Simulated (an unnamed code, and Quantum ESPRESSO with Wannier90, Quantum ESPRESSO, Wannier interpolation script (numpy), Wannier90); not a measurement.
## MnPt3: Hall conductivities by two programs

The same cell of MnPt3 goes through two programs. Which numbers are robust?

Calculated with the unnamed code, and Quantum ESPRESSO with Wannier90; PBE, plane waves, spinors with spin–orbit coupling; Wannier interpolation.

### 1. The structure

It takes space group Pm-3m (No. 221, cubic). The conventional cell has a = 3.900 Å, b = 3.900 Å, c = 3.900 Å, α = 90.00°, β = 90.00°, γ = 90.00°. Nearest to Mn lie 12 Pt at 2.76 Å. Pt has 4 Mn at 2.76 Å and 8 Pt at 2.76 Å nearest. Farther neighbours are not listed.

The cell is taken from the Crystallography Open Database. 

### 2. Self-consistent run, the unnamed code

Without spin–orbit coupling the anomalous Hall conductivity of a collinear magnet vanishes, so the run uses two-component states. It also sets the energy scale for the windows of the Wannier step. With the coupling on, the direction of the moments lowers the symmetry and decides which components may be finite. A path through the zone is solved too, as a test for the model.

Starting order: parallel moments, majority spin along (0.00, 0.00, 1.00).

Input file input.yaml:

```yaml
crystal:
  lattice:
    - [3.9, 0.0, 0.0]
    - [0.0, 3.9, 0.0]
    - [0.0, 0.0, 3.9]
  atoms:
    - { symbol: Mn, position: [0.0, 0.0, 0.0], spin: 3.5, spin_axis: [0.0, 0.0, 1.0] }
    - { symbol: Pt, position: [0.0, 0.5, 0.5] }
    - { symbol: Pt, position: [0.5, 0.0, 0.5] }
    - { symbol: Pt, position: [0.5, 0.5, 0.0] }
kpoints:
  mp_grid: { grid: [6, 6, 6] }
  band_path:
    path:
      - [0.0, 0.0, 0.0]
      - [0.0, 0.5, 0.0]
      - [0.5, 0.5, 0.0]
      - [0.0, 0.0, 0.0]
      - [0.5, 0.5, 0.5]
      - [0.0, 0.5, 0.0]
    npoints: 15
scf:
  occupations: { method: fermi_dirac, width: 0.05 }
  n_extra_bands: 37
  max_iter: 120
hamiltonian:
  xc: pbe
  pseudopotentials: { kind: nc_fr }
magnetization:
  noncollinear: true
  spin_orbit: true
basis:
  ecutwfc: 1040.0
output:
  write_bands: true
  eigenvalues: true
checkpoint:
  write: ck
```

Run with:

```
$ dft run input.yaml --threads 8 --pin off --max-ram 16384MiB --backend cpu --events-out ev --progress --plain --runs-dir out
```

Numbers of over 12 decimals in the logs are rounded to 6 here.

Log:

```text
Warning: basis.ecutwfc = 1040 eV is below the records' recommended 1306.14654 eV, and the density's cutoff is lower with it unless basis.ecutrho_ratio is high enough to keep the records' density cutoff: compare with a run at a higher cutoff
scf.n_extra_bands = 37 over 69 filled bands (N_el = 69.0): the run solves 106 bands
Engine: dft, aarch64-unknown-linux-gnu
Pseudopotentials: kind: nc_fr
[...]
k-point 0: bands = [... 65 lower, 22.4232, 22.5448, 22.5449, 22.6652, 23.0072, 23.0470, 23.0959, 23.1552, ... 33 higher]
  k-point 1: bands = [... 65 lower, 21.7087, 21.8676, 21.8931, 22.0488, 22.3606, 22.4259, 23.4204, 23.5177, ... 33 higher]
  k-point 2: bands = [... 65 lower, 20.5884, 21.1480, 21.2237, 21.4604, 22.2641, 22.3589, 22.8925, 22.9713, ... 33 higher]
  k-point 39: bands = [... 65 lower, 21.2022, 21.2681, 21.5217, 21.5516, 21.5961, 21.6669, 21.9934, 22.0720, ... 33 higher]
[key lines of the parts left out:]
SCF converged after 14 iterations
Magnetization: |M| = 4.1287 μB,  M = (-0.0000, +0.0000, +4.1287) μB
Free energy (F): -13643.751305 eV
Fermi energy:    21.711274 eV
```

It took 3.1 min on 8 threads of Arm Neoverse N1, shared host; peak memory 3.3 GiB.

Numbers from this step:

- Fermi energy: 21.71 eV
- magnetization: 4.129 μB

The run ends ferromagnetic, in the typed pattern.

The cutoff lies under the one recommended for these potentials, to save time; total energies need not be converged at it.

### 3. The Wannier set

Hall sums need up to millions of k-points, far too many to solve directly. Wannier functions carry the Hamiltonian from a coarse mesh to any point. States in the frozen window are kept exactly on the mesh, and the wide outer window gives the s and p orbitals states to project on.

Trial orbitals: Mn 4s, Mn 4p, Mn 3d, Pt 6s, Pt 6p and Pt 5d (72 spinor functions). The windows are counted from the Fermi energy of the run before: outer to 41.2 eV above it, frozen to 3.0 eV.

input.yaml, the sections that differ from step 2:

```yaml
kpoints:
  mp_grid: { grid: [6, 6, 6] }
checkpoint:
  read: ck
  post_process_only: true
output:
  wannier:
    kmesh: [4, 4, 4]
    projections:
      - { species: Mn, l: s, shell: 4 }
      - { species: Mn, l: p, shell: 4 }
      - { species: Mn, l: d, shell: 3 }
      - { species: Pt, l: s, shell: 6 }
      - { species: Pt, l: p, shell: 6 }
      - { species: Pt, l: d, shell: 5 }
    seedname: w
    disentanglement:
      window: [11.71, 62.93]
      frozen_window: [11.71, 24.71]
      conv_tol: 1.0e-07
      mix: 1.0
    minimise: true
    conv_tol: 1.0e-05
    max_iter: 1500
    write_tb: true
    ahc: { kmesh: [12, 12, 12], sigma_tolerance_s_per_cm: 50.0 }
# crystal, scf, hamiltonian, magnetization, basis: as in step 2
```

Log:

```text
[...]
Mn: the file doesn't list 4p, so it is added from the neutral free atom
Pt: the file doesn't list 6p, so it is added from the neutral free atom
[...]
Crystal: 4 atoms, lattice volume = 59.319 Å³
Basis set: ecut = 1040 eV, 4553 PW (Γ)
Bands: 106, of which v1, the nominal top of the filled ones, is band 69 counted from 1 (68 counted from 0)
Symmetry: 8 space group operations + 8 with time reversal
[...]
WARN: <dir> 12718 periodic images of 11422 elements of H(R) lie 4.88e-4 to 1.95e-3 Å beyond their element's nearest image, near the 9.77e-4 Å window within which an element is shared among its images; whether they share it moves the interpolated H(k) by 6.7e-2 eV (Frobenius norm, root mean square over the Brillouin zone); at the model's own mesh points H(k) does not change
[key lines of the parts left out:]
Magnetization: |M| = 4.1287 μB,  M = (+0.0000, -0.0000, +4.1287) μB
Free energy (F): -13643.751305 eV
Fermi energy:    21.711274 eV
```

Run time: 11 min. Hardware: 8 threads; peak memory 5.3 GiB; 89 min of CPU time.

Read from the output:

| Property | Result |
| --- | --- |
| gauge-invariant spread | 55.36 Å² |
| total spread | 69.25 Å² |
| line searches of the spread | 45 |
| subspace iterations | 97 |
| mean miss of frozen states between mesh points | 0.003282 eV |

The run warns that some states missed the solver's threshold; the test on the path below shows whether that reached the model.

### 4. Berry-phase sums

Now the model is summed over the zone. Several meshes show the convergence; the finer ones use the symmetry of the state to skip equivalent points.

A script picks the subspace from the projections, lowers the spread by a short descent, and takes spin and orbital operators from the orthonormalised projections. Pairs of states closer than 0.02 eV are damped in the spin and orbital sums (the key broadening serves the optics alone). Meshes are rounded to multiples of the Wannier mesh, and the results are averaged over the point group, which imposes its zeros and equalities. The tops of the windows are set anew from the energies on the Wannier mesh. Vectors are given as (σ_yz, σ_zx, σ_xy). The axis is that of the majority spin, which the programs print as a positive magnetization (up less down electrons); the magnetic moment of electrons points against their spin, so papers that count along it give the other sign.

Input file berry.in:

```
seed = w
model = projections
fermi_energy = 21.71127
temperature = 300
threads = 8
electrons = 37
moments = 0.000 0.000 3.505  -0.000 0.000 0.118  -0.000 -0.000 0.118  -0.000 -0.000 0.116
meshes = 20 20 20  44 44 44  64 64 64
reduce_mesh = true
outer_window = 11.71 62.27
frozen_window = 11.71 24.71
subspace_iterations = 15
spread_steps = 150
start = atomic
broadening = 0.05
plane = -0.5 -0.0 -0.5  1 0 0  0 0 1
plane_points = 61
node_window = 0.2
node_mesh = 10
tight_binding_limit = true
bands_file = bands.tsv
path = 0 0 0  0 0.5 0  0.5 0.5 0  0 0 0  0.5 0.5 0.5  0 0.5 0
check_window = 1.5
```

Run with:

```
$ python berry.py berry.in
```

Log:

```text
Wannier interpolation of Berry-phase quantities

 bands 176, functions 72, k-points 64 (4 4 4), neighbours 6
 states in the outer window: 128 to 143; frozen: 44 to 48
 subspace: Omega_I = 56.0838 A^2 after 15 iterations; least singular value of the projections 6.05e-02; spread descent 150 steps; share on the trial orbitals 0.9884
 total spread 70.5983 A^2
   n      centre (A)                     spread (A^2)
   1    0.6058    0.0367   -0.0258     0.9753
   2    0.3960    0.5473   -0.0759     1.1461
   3    0.0072    0.0261    0.6204     1.0059
   4    0.0514    0.0521    0.6587     1.0861
   5   -0.6082    0.0314   -0.0158     0.9995
   6   -0.6837    0.1330    0.0137     1.1369
[...]
sums are averaged over 16 operations of the point group (8 with time reversal)
 Fermi level of the model for 37 electrons at 300 K: 21.6778 eV (-33 meV from the typed one)

 bands on the path within 1.5 eV of the Fermi level: miss against the run's own, r.m.s. 5.2 meV, largest 29 meV (1769 levels)
 model ready after 157 s

 anomalous Hall conductivity at the Fermi level (S/cm)
   mesh            T = 0: yz          zx          xy    |  T: yz          zx          xy       seconds   points summed
   20   20   20          0.0         0.0     -1167.8  |         0.0         0.0     -1364.6      31.1      8000
   44   44   44          0.0         0.0     -1401.3  |         0.0         0.0     -1389.5      31.3      8064
   64   64   64          0.0         0.0     -1244.7  |         0.0         0.0     -1374.1      98.4     25920
 mesh 20 20 20: spin Hall z:xy x:yz y:zx     804.9    -179.7     326.0; orbital    1748.1    1138.4    1574.9; Nernst   0.000   0.000  -2.538
 mesh 44 44 44: spin Hall z:xy x:yz y:zx     813.5    -232.8     320.0; orbital    1815.3    1218.5    1567.1; Nernst   0.000   0.000  -1.358
 mesh 64 64 64: spin Hall z:xy x:yz y:zx     811.3    -226.7     334.2; orbital    1815.2    1176.9    1564.7; Nernst   0.000   0.000  -2.466
 without the off-diagonal position elements, mesh 44 44 44, at T:         0.0         0.0     -1387.0
 largest part removed by the averaging on the shifted mesh 20 20 20 (noise of model and mesh): ahc 41, shc 53, ohc 118

 at the Fermi level, T = 300 K: states below 37.000, density of states 3.345 /eV a cell
 anomalous Nernst conductivity yz zx xy (A/(m K)):     0.000     0.000    -2.466
 plasma energies xx yy zz (eV):    5.102    5.102    5.179
 spin moment of the model (muB):    0.000    0.000    4.190
 orbital moment about the atoms (muB):   0.0000   0.0000   0.0332
 spin Hall conductivity ((hbar/e) S/cm); rows current, columns field
   x         0.0        0.0        0.0
             0.0        0.0     -226.7
             0.0     -334.2        0.0
   y         0.0        0.0      226.7
             0.0        0.0        0.0
           334.2        0.0        0.0
   z         0.0      811.3        0.0
          -811.3        0.0        0.0
             0.0        0.0        0.0
 orbital (atom-centred) Hall conductivity ((hbar/e) S/cm); rows current, columns field
   x         0.0        0.0        0.0
             0.0        0.0     1176.9
             0.0    -1564.7        0.0
   y         0.0        0.0    -1176.9
             0.0        0.0        0.0
          1564.7        0.0        0.0
   z         0.0     1815.2        0.0
         -1815.2        0.0        0.0
             0.0        0.0        0.0
[...]
curvature map on 61 x 61 points: largest |Omega| x y z (A^2)     5519.7      127.7     2585.5

 touching points of neighbouring bands within 0.2 eV: 32 found (53 s; the search isn't exhaustive)
    k (fractional)              lower band  E-EF (eV)  Chern number
  -0.0065  -0.0168   0.0003       30       0.194 line or unresolved
   0.0251   0.0255   0.2181       35      -0.099       +1
   0.4980  -0.4762   0.4995       38       0.017 line or unresolved
   0.3104   0.1739   0.0002       37       0.012 line or unresolved
   0.4142   0.4992   0.4997       37       0.023 line or unresolved
   0.4997   0.4142   0.4994       37       0.022 line or unresolved
  -0.3588  -0.3598   0.4847       37       0.037       -1
  -0.0007   0.0167  -0.1817       34      -0.013 line or unresolved
   0.0015  -0.1141  -0.0577       32      -0.077       +1
  -0.1157   0.0004  -0.0576       32      -0.084       +1
   0.1870   0.0165   0.0000       36       0.143 line or unresolved
   0.0182   0.2219   0.0000       36      -0.079 line or unresolved
   0.4983  -0.4991  -0.3965       37       0.086       -1
  -0.3602   0.3599   0.4850       37       0.037       -1
   0.3585   0.3571   0.4842       37       0.035       -1
   0.3594  -0.3600   0.4851       37       0.037       -1
   0.1984  -0.0028   0.0432       35      -0.023       +1
  -0.0021   0.1982   0.0433       35      -0.023       +1
  -0.3591  -0.3566  -0.4843       37       0.036       +1
   0.3589   0.3602  -0.4846       37       0.037       +1
   0.3556  -0.3561  -0.4833       37       0.034       +1
  -0.3610   0.3617  -0.4860       37       0.038       +1
  -0.4999  -0.3842   0.3635       37       0.080       -1
  -0.3881   0.4999   0.3687       37       0.083 line or unresolved
   0.4997   0.4991  -0.4159       38       0.109       +1
  -0.1982   0.0011   0.0432       35      -0.022       +1
  -0.0007  -0.1989   0.0446       35      -0.025       +1
  -0.0997   0.4992   0.2026       38      -0.153 line or unresolved
  -0.0994   0.4983  -0.2028       38      -0.154 line or unresolved
  -0.4999  -0.1010   0.2040       38      -0.156       +1
  -0.4991  -0.0993  -0.2024       38      -0.153 line or unresolved
  -0.4997   0.0997   0.2024       38      -0.152 line or unresolved

 done after 429 s
```

The job ended after 7.2 min (8 threads; peak memory 0.96 GiB; 30 min of CPU time).

Counting electrons on the dense mesh moves the Fermi energy by -33 meV from the typed one; the mesh and smearing of the self-consistent run and the miss of the model all enter. All sums of the script use the moved value.

The model follows the run's bands within 1.5 eV of the Fermi energy to 5.2 meV r.m.s. and 29 meV at worst, inside the 50 and 400 meV that were set as limits.

On the meshes from coarse to fine the Hall conductivity along the spin axis at 300 K reads -1365, -1390 and -1374 S/cm. The last step changes it by about 1 %, so at the Fermi energy the sum has settled for this model.

On the meshes from coarse to fine the spin Hall component z:xy at 300 K reads 805, 814 and 811 (hbar/e) S/cm. The last step changes it by under 1 %, so at the Fermi energy the sum has settled for this model.

T = 300 K, mesh [64, 64, 64]. Anomalous Hall conductivity, xy against shift of the Fermi energy, zero at the neutral filling:

shift of the Fermi energy (eV), anomalous Hall conductivity, xy (S/cm) and a bar from the least value:
```
    -1.50       1279 ##############################
    -1.40        696 #########################
    -1.35        494 #######################
    -1.25        429 #######################
    -1.20        233 #####################
    -1.10       -393 ################
    -1.00       -782 ############
    -0.95       -845 ############
    -0.85      -1033 ##########
    -0.75      -1072 ##########
    -0.70      -1018 ##########
    -0.60      -1252 #########
    -0.55      -1530 ######
    -0.45      -2184 #
    -0.35      -2222 
    -0.30      -2253 
    -0.20      -2106 #
    -0.10      -1810 ####
    -0.05      -1578 ######
     0.00      -1374 #######
     0.05      -1250 #########
     0.10      -1023 ##########
     0.20       -735 #############
     0.30       -795 ############
     0.35       -748 #############
     0.45       -519 ###############
     0.55       -336 ################
     0.60       -270 #################
     0.70       -296 #################
     0.75       -332 ################
     0.85       -355 ################
     0.95       -345 ################
     1.00       -310 #################
     1.10       -275 #################
     1.20       -233 #################
     1.25       -113 ##################
     1.35        176 #####################
     1.40         86 ####################
     1.50        182 #####################
```

T = 300 K, mesh [64, 64, 64]. Spin Hall conductivity, z:xy against shift of the Fermi energy, zero at the neutral filling:

| shift of the Fermi energy (eV) | spin Hall conductivity, z:xy ((hbar/e) S/cm) |
| --- | --- |
| -1.50 | -162 |
| -1.35 | -223 |
| -1.20 | -210 |
| -1.05 | -40.9 |
| -0.95 | 125 |
| -0.80 | 476 |
| -0.65 | 586 |
| -0.50 | 1046 |
| -0.35 | 1250 |
| -0.20 | 1189 |
| -0.05 | 898 |
| 0.00 | 811 |
| 0.05 | 745 |
| 0.20 | 604 |
| 0.35 | 708 |
| 0.50 | 572 |
| 0.65 | 447 |
| 0.80 | 339 |
| 0.95 | 254 |
| 1.05 | 223 |
| 1.20 | 204 |
| 1.35 | 187 |
| 1.50 | 342 |

### 5. SCF on spinors, Quantum ESPRESSO

The second program starts from the same cell and the same pattern of moments (typed as fractions of the valence charge, somewhat larger).

Starting order: parallel moments, majority spin along (0.00, 0.00, 1.00).

Input file scf.in:

```
&control
  calculation = 'scf', prefix = 'w', outdir = './tmp', pseudo_dir = './pseudo'
/
&system
  ibrav = 0, nat = 4, ntyp = 2
  ecutwfc = 82
  occupations = 'smearing', smearing = 'fd', degauss = 0.003675
  nbnd = 107
  noncolin = .true., lspinorb = .true.
  starting_magnetization(1) = 0.350, angle1(1) = 0.0000, angle2(1) = 0.0000
/
&electrons
  conv_thr = 1e-09, mixing_beta = 0.4, mixing_mode = 'plain', electron_maxstep = 100
/
CELL_PARAMETERS angstrom
 3.90000000 0.00000000 0.00000000
 0.00000000 3.90000000 0.00000000
 0.00000000 0.00000000 3.90000000
ATOMIC_SPECIES
 Mn 1.0 Mn.upf
 Pt 1.0 Pt.upf
ATOMIC_POSITIONS crystal
 Mn 0.00000000 0.00000000 0.00000000
 Pt 0.00000000 0.50000000 0.50000000
 Pt 0.50000000 0.00000000 0.50000000
 Pt 0.50000000 0.50000000 0.00000000
K_POINTS automatic
 6 6 6 0 0 0
```

Run with:

```
$ OMP_NUM_THREADS=1 mpirun -n 8 pw.x -nk 8 -in scf.in > scf.out
```

Log:

```text
[excerpt: banner, timings and solver notes left out]
Program PWSCF v.7.5 starts
     bravais-lattice index     =            0
     lattice parameter (alat)  =       7.3699  a.u.
     unit-cell volume          =     400.3045 (a.u.)^3
     number of atoms/cell      =            4
     number of atomic types    =            2
     number of electrons       =        69.00
     number of Kohn-Sham states=          107
[...]
Called by *egterg:
     Called by h_psi:
     General routines
     Parallel routines
=------------------------------------------------------------------------------=
   JOB DONE.
=------------------------------------------------------------------------------=
=------------------------------------------------------------------------------=
   JOB DONE.
=------------------------------------------------------------------------------=
[key lines of the parts left out:]
total magnetization       =    -0.00    -0.00     4.13 Bohr mag/cell
!    total energy              =   -1002.79961498 Ry
the Fermi energy is    21.7121 ev
convergence has been achieved in  14 iterations
```

Hardware: 8 MPI ranks.

Numbers from this step:

```
Fermi energy           : 21.71 eV
magnetization          : 0, 0, 4.13 μB
absolute magnetization : 4.38 μB
```

The run ends ferromagnetic, in the typed pattern.

### 6. States on the Wannier mesh

This interface needs every point of a uniform mesh, without symmetry, and many empty states for the outer window.

Input file nscf.in:

```
&control
  calculation = 'nscf', prefix = 'w', outdir = './tmp', pseudo_dir = './pseudo', verbosity = 'low'
/
&system
  ibrav = 0, nat = 4, ntyp = 2
  ecutwfc = 82
  occupations = 'smearing', smearing = 'fd', degauss = 0.003675
  nbnd = 178
  noncolin = .true., lspinorb = .true.
  starting_magnetization(1) = 0.350, angle1(1) = 0.0000, angle2(1) = 0.0000
  nosym = .true., noinv = .true.
/
&electrons
  conv_thr = 1e-09, mixing_beta = 0.4, mixing_mode = 'plain', electron_maxstep = 100, diago_full_acc = .true.
/
CELL_PARAMETERS angstrom
 3.90000000 0.00000000 0.00000000
 0.00000000 3.90000000 0.00000000
 0.00000000 0.00000000 3.90000000
ATOMIC_SPECIES
 Mn 1.0 Mn.upf
 Pt 1.0 Pt.upf
ATOMIC_POSITIONS crystal
 Mn 0.00000000 0.00000000 0.00000000
 Pt 0.00000000 0.50000000 0.50000000
 Pt 0.50000000 0.00000000 0.50000000
 Pt 0.50000000 0.50000000 0.00000000
K_POINTS crystal
64
 0.0000000000 0.0000000000 0.0000000000 0.01562500
 0.0000000000 0.0000000000 0.2500000000 0.01562500
 0.0000000000 0.0000000000 0.5000000000 0.01562500
 ... (the rest of the uniform mesh)
```

Run with:

```
$ OMP_NUM_THREADS=1 mpirun -n 8 pw.x -nk 8 -in nscf.in > nscf.out
```

Log:

```text
[excerpt: banner, timings and solver notes left out]
[banner, memory and clock lines left out]
     bravais-lattice index     =            0
     lattice parameter (alat)  =       7.3699  a.u.
     unit-cell volume          =     400.3045 (a.u.)^3
     number of atoms/cell      =            4
     number of atomic types    =            2
     number of electrons       =        69.00
     number of Kohn-Sham states=          178
     kinetic-energy cutoff     =      82.0000  Ry
     charge density cutoff     =     328.0000  Ry
[...]
56.4248  56.4732  56.6582  56.6618  58.0788  58.0925  58.3954  58.4301
    58.6098  58.6122  59.0638  59.6986  59.7203  59.8813  60.0434  60.1141
    61.4682  61.5900  61.6691  62.0379  62.1801  62.3059  63.3064  63.4192
    63.7180  63.8085  64.3067  64.3657  64.8827  64.9764  65.2712  65.4220
    65.9654  66.4500
     the Fermi energy is    21.5368 ev
     (compare with:    21.7121 eV, computed in scf)
     XML data file, pseudopotentials, collected wavefunctions
```

Hardware: 8 MPI ranks.

[end of part 1 of 2]

[Logs and program files are shortened in this print: banners, set-up blocks, solver, clock and traceback lines can be left out without a mark of their own.]

[Logs are printed without paths, hosts, clocks, repeated set-up lines and the standing remarks that a program may print on its own settings, such as how far it seeks lower states.]

[Hosts, paths, dates, database ids (printed as entryN), source tags and the programs' standing remarks are cut or masked in the printed files.]

[Where a cell is said to come from a database of computed structures, the database is the Materials Project.]

[Lattice constants of own cells that a recipe calls measured were typed without a cited source.]
